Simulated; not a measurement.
# AlAs (F-43m): from the cell to its phonons, part 2 of 2

Aim: the vibrations of AlAs (F-43m), their spectra, and whether the structure is stable.

DFT PBE, scalar-relativistic, plane waves, PAW.

So far. Step 3 (Relaxing to small forces for the phonons): The forces vanish by symmetry and the pressure is 0.003 GPa, within the tolerances set. The cell now holds 23.50 Å³/atom. The relaxed cell has a = 5.728 Å (conventional setting).

**4. Linear response at the zone centre**

The zone centre is the only wavevector solved here; it holds the modes that light can see, as far as symmetry allows. The response to a homogeneous field gives the Born charges and the dielectric tensor.

input.yaml

```yaml
crystal:
  lattice:
    - [0.0, 2.8641712015, 2.8641712015]
    - [2.8641712015, 0.0, 2.8641712015]
    - [2.8641712015, 2.8641712015, 0.0]
  atoms:
    - { symbol: Al, position: [0.0, 0.0, 0.0] }
    - { symbol: As, position: [0.25, 0.25, 0.25] }
kpoints:
  mp_grid: { grid: [8, 8, 8] }
hamiltonian:
  xc: pbe
scf:
  occupations: { method: fixed }
output:
  eigenvalues: true
phonons:
  method: dfpt
  dielectric: true
  rigid_motions: translations
```

Launch:

```
$ dft run input.yaml --threads 4 --pin off --max-ram 7168MiB --backend cpu --events-out ev --progress --plain --runs-dir out
```

Numbers of over 12 decimals in the logs are rounded to 6 here.

What it wrote:

```text
[...]
Crystal: 2 atoms, lattice volume = 46.992 Å³
Basis set: ecut = 420 eV, 941 PW (Γ), exchange–correlation on 60×60×60 points (8 copies of the dense FFT grid, shifted against one another)
Bands: 13, of which v1, the nominal top of the filled ones, is band 9 counted from 1 (8 counted from 0)
Symmetry: 24 space group operations
k-points: 95 of 512 (irreducible under 4 space group operations, time reversal used)
[...]
SCF iter   1: F=—  HF=-5394.615413 eV  |F-HF|=—  |Δ(HF+E_count)|=         —  Δρ=1.78e-3  dr2=2.80e-3  ethr=1.77e-3  ⟨swp⟩=4.9  Hψ=6399  notcnv=0  defer=173
[...]
SCF iter   7: F=-5394.614455 eV  HF=-5394.614455 eV  |F-HF|=1.82e-12  |Δ(HF+E_count)|=   1.07e-9  Δρ=1.69e-7  dr2=6.01e-12  ethr=1.00e-12  ⟨swp⟩=7.2  Hψ=6725  notcnv=0
SCF 1 converged in 7 iterations: F = -5394.614455 eV  dr2 = 6.01e-12
[...]
DFPT response loops at Γ: preconditioner auto → none (the input reference at scf.mixing.eps_inf says where Resta's filter doesn't serve); β = 0.50; Broyden in place of MSR1
── the response to a field inside a basis, on 10×10×10 k-points: an SCF that follows is theirs, and a resumed run solves both again ──
Bands: 10, of which v1, the nominal top of the filled ones, is band 9 counted from 1 (8 counted from 0)
k-points: 110
[...]
Eigensolver: Dense (110 Hₖ)
SCF iter   1: F=—  HF=-5394.614003 eV  |F-HF|=—  |Δ(HF+E_count)|=         —  Δρ=8.87e-5  dr2=3.67e-6  ethr=1.00e-1
[...]
SCF iter   3: F=-5394.614003 eV  HF=-5394.614002 eV  |F-HF|=5.79e-8  |Δ(HF+E_count)|=   2.69e-7  Δρ=1.72e-5  dr2=9.56e-8  ethr=3.07e-9
SCF 1 converged in 3 iterations: F = -5394.614003 eV  dr2 = 9.56e-8
[...]
WARN: field response: ε∞ stands inside a basis, on 10×10×10 points; the force constants stand on the 8×8×8 k-mesh, whose period is 11.01 times the interband length at k = (0.0000, 0.0000, 0.0000), direct gap 1.775 eV, under 14: take them and everything formed from them as unconverged, and compare with a denser kpoints.mp_grid
SCF converged after 7 iterations
Free energy (F): -5394.614455 eV
[...]
Internal energy: -5394.614455 eV  (E = F + TS)
E sigma→0 (E₀):  -5394.614455 eV
Fermi energy:    5.983970 eV
[...]
--- Band table (eV; the first three rows and the last of 95) ---
  k-point 0: bands = [... 5 lower, -5.6845, 5.9840, 5.9840, 5.9840, 7.7593, 10.2254, 10.2254, 10.2254]
  k-point 1: bands = [... 5 lower, -5.5388, 4.5616, 5.8294, 5.8294, 8.5636, 10.4976, 10.4976, 10.5768]
  k-point 2: bands = [... 5 lower, -5.1363, 2.6664, 5.5229, 5.5229, 8.4557, 10.8410, 10.8410, 12.2310]
  k-point 94: bands = [... 5 lower, -3.8067, 1.0010, 2.9482, 3.2868, 10.3003, 11.4482, 11.5679, 12.0097]
--- Phonons (Γ-DFPT): 2 representative perturbations + reference, on 95 of 512 k-points (Σ response iterations 6) ---
  k mesh reduced under 4 symmetry operations, with k and −k counted as one. Each operation leaves every solved perturbation unchanged. A smaller set is not considered because the run solves the response to a homogeneous field
  ASR residual: 1.480e-4 → 0.000e0 eV/Å²; symmetrization residual: 1.326e-6 eV/Å²
  ASR residual per site (eV/Å²): 3.22e-6 1.48e-4
  Γ frequencies (cm⁻¹): 0.00 0.00 0.00 345.51 345.51 345.51
  ε∞ (high-frequency dielectric tensor):
        9.499838    -0.000000     0.000000
       -0.000000     9.499838     0.000000
        0.000000     0.000000     9.499838
  ε⁰ (static dielectric tensor: ions relaxed, cell fixed):
       11.566791    -0.000000     0.000000
       -0.000000    11.566791     0.000000
        0.000000     0.000000    11.566791
  ε⁰ − ε∞ (ionic part):
        2.066953    -0.000000    -0.000000
       -0.000000     2.066953     0.000000
       -0.000000     0.000000     2.066953
  softest optical mode at Γ: 345.51 cm⁻¹; the repairs (sum rule, projections) moved no ω² at Γ by more than (0.79 cm⁻¹)²
  Born effective charges Z* (e; rows j = field, columns β = displacement):
    site 0:
         2.16211   -0.00000   -0.00000
        -0.00000    2.16211    0.00000
        -0.00000    0.00000    2.16211
    site 1:
        -2.16211    0.00000    0.00000
         0.00000   -2.16211   -0.00000
         0.00000   -0.00000   -2.16211
  Z* charge neutrality: 2.224e-4 e pre-enforcement
  solved inside a basis spanned on kpoints, on 10×10×10 k-points transformed towards the longest dipole: ε∞ is read to err by 2.7e-2, Z* by 1.6e-2 e (field_mesh: kpoints solves on kpoints); Z* is corrected for what the basis lacks
  optical modes at Γ without the LO–TO term, one row a degenerate level:
      ω (cm⁻¹)  modes    IR ((D/Å)²/amu)
        345.51      3            16.3100
  optical modes at Γ + LO–TO along q̂ = [1.0000, 0.0000, 0.0000]:
      ω (cm⁻¹)  modes    IR ((D/Å)²/amu)
        345.51      2            10.8733
        381.25      1             5.4367
  optical modes at Γ + LO–TO along q̂ = [0.0000, 1.0000, 0.0000]:
      ω (cm⁻¹)  modes    IR ((D/Å)²/amu)
        345.51      2            10.8733
        381.25      1             5.4367
  optical modes at Γ + LO–TO along q̂ = [0.0000, 0.0000, 1.0000]:
      ω (cm⁻¹)  modes    IR ((D/Å)²/amu)
        345.51      2            10.8733
        381.25      1             5.4367
```

The job ended after 6.8 s (4 threads of AMD EPYC 9R45, shared host; peak memory 0.65 GiB; 24 s of CPU time).

Numbers from this step:

```yaml
sum_rule_residual_before_enforcement: 1.48e-4 eV/Å²
miss_of_the_charge_sum_rule: 2.22e-4 e
estimated_error_of_the_dielectric_tensor: 0.02668
estimated_error_of_the_born_charges: 0.01585 e
point_group: -43m
highest_optical_mode_at_the_zone_centre_no_lo_to_term: 345.5 cm⁻¹
lowest_optical_zone_centre_mode: 345.5 cm⁻¹
mean_high_frequency_dielectric_constant: 9.500
largest_born_charge_third_of_the_trace: 2.162 e
mean_static_dielectric_constant: 11.57
top_of_the_zone_centre_spectrum_with_the_field: 381.2 cm⁻¹
```

Without the LO-TO term. Patterns of degenerate modes are one choice out of their space. Modes at Γ, with each element's share of the kinetic energy:

```tsv
mode	frequency (cm⁻¹)	symmetry	Al %	As %
1	0.0	acoustic	26	74
2	0.0	acoustic	26	74
3	0.0	acoustic	26	74
4	345.5	T2	74	26
5	345.5	T2	74	26
6	345.5	T2	74	26
```

Displacements in mode 4 (345.5 cm⁻¹), the largest set to 1:
```
Al1  0.00  1.00 -0.01
As2  0.00 -0.36  0.00
```

Optical modes at the zone centre, without and with the macroscopic field of the longitudinal modes; each column is sorted by frequency, so a row need not hold one and the same mode. Modes with and without the field, by row:

```tsv
rank among optical modes	no field (cm⁻¹)	q along (1, 0, 0) (cm⁻¹)
1	345.5	345.5
2	345.5	345.5
3	345.5	381.2
```

Born charge (rows field, columns displacement) (e), principal values of the symmetric part by kind of site:

```tsv
atom	atoms with these values	low	middle	high	mean
Al1	1	2.16	2.16	2.16	2.16
As2	1	-2.16	-2.16	-2.16	-2.16
```

In full for As2:

```
-2.16  0.00  0.00
 0.00 -2.16  0.00
 0.00  0.00 -2.16
```

High-frequency dielectric tensor:

```
9.50 0.00 0.00
0.00 9.50 0.00
0.00 0.00 9.50
```

Static dielectric tensor (ions relaxed, fixed cell):

```
11.57  0.00  0.00
 0.00 11.57  0.00
 0.00  0.00 11.57
```

Transverse modes. Infrared lines, with heights relative to the strongest:

```tsv
position (cm⁻¹)	label	relative intensity
346	T2	100
```

Before it was imposed, the acoustic sum rule was missed by 1.5e-4 eV/Å² and the charge sum rule by 2.2e-4 e. Small misses are needed for a sound result but don't prove that mesh and cutoff are converged. The lowest optical mode is real, 346 cm⁻¹.

The log warns of the k mesh: “the force constants stand on the 8×8×8 k-mesh, whose period is 11.01 times the interband length at k = (0.0000, 0.0000, 0.0000), direct gap 1.775 eV, under 14: take them and everything formed from them as unconverged”.

**5. What came out**

```yaml
space_group_after_relaxation_within_0p01_a: F-43m
volume_per_atom: 23.5 Å³
gap_on_the_k_mesh: 1.50 eV
highest_optical_mode_at_the_zone_centre_no_lo_to_term: 346 cm⁻¹
top_of_the_zone_centre_spectrum_with_the_field: 381 cm⁻¹
lowest_optical_zone_centre_mode: 346 cm⁻¹
mean_high_frequency_dielectric_constant: 9.50
mean_static_dielectric_constant: 11.6
largest_born_charge_third_of_the_trace: 2.16 e
imaginary_modes_at_gamma_the_only_wavevector_solved: none
```

The structure is stable against zone-centre distortions, since no mode there is imaginary; other wavevectors were not solved, so zone-boundary instabilities are untested. Without the field, the optical modes at Γ form one degenerate level at 346 cm⁻¹. No dispersion was computed. The highest mode in this list at Γ, 345.5 cm⁻¹, is mostly motion of Al (74 % of the kinetic energy). With the macroscopic field of the longitudinal modes the top of the zone-centre spectrum lies at 381 cm⁻¹, against 346 cm⁻¹ without it. Lattice motion raises the mean dielectric constant from 9.500 to 11.57. The strongest infrared line is at 346 cm⁻¹. With the field response the log warns that the k mesh is coarse for the force constants too, so the frequencies may not be converged. These are harmonic frequencies at zero temperature: anharmonic shifts, linewidths and thermal expansion are left out.

[Logs are printed without paths, hosts, clocks, repeated set-up lines and the standing remarks that a program may print on its own settings, such as how far it seeks lower states.]

[Hosts, paths, dates, database ids (printed as entryN), source tags and the programs' standing remarks are cut or masked in the printed files.]
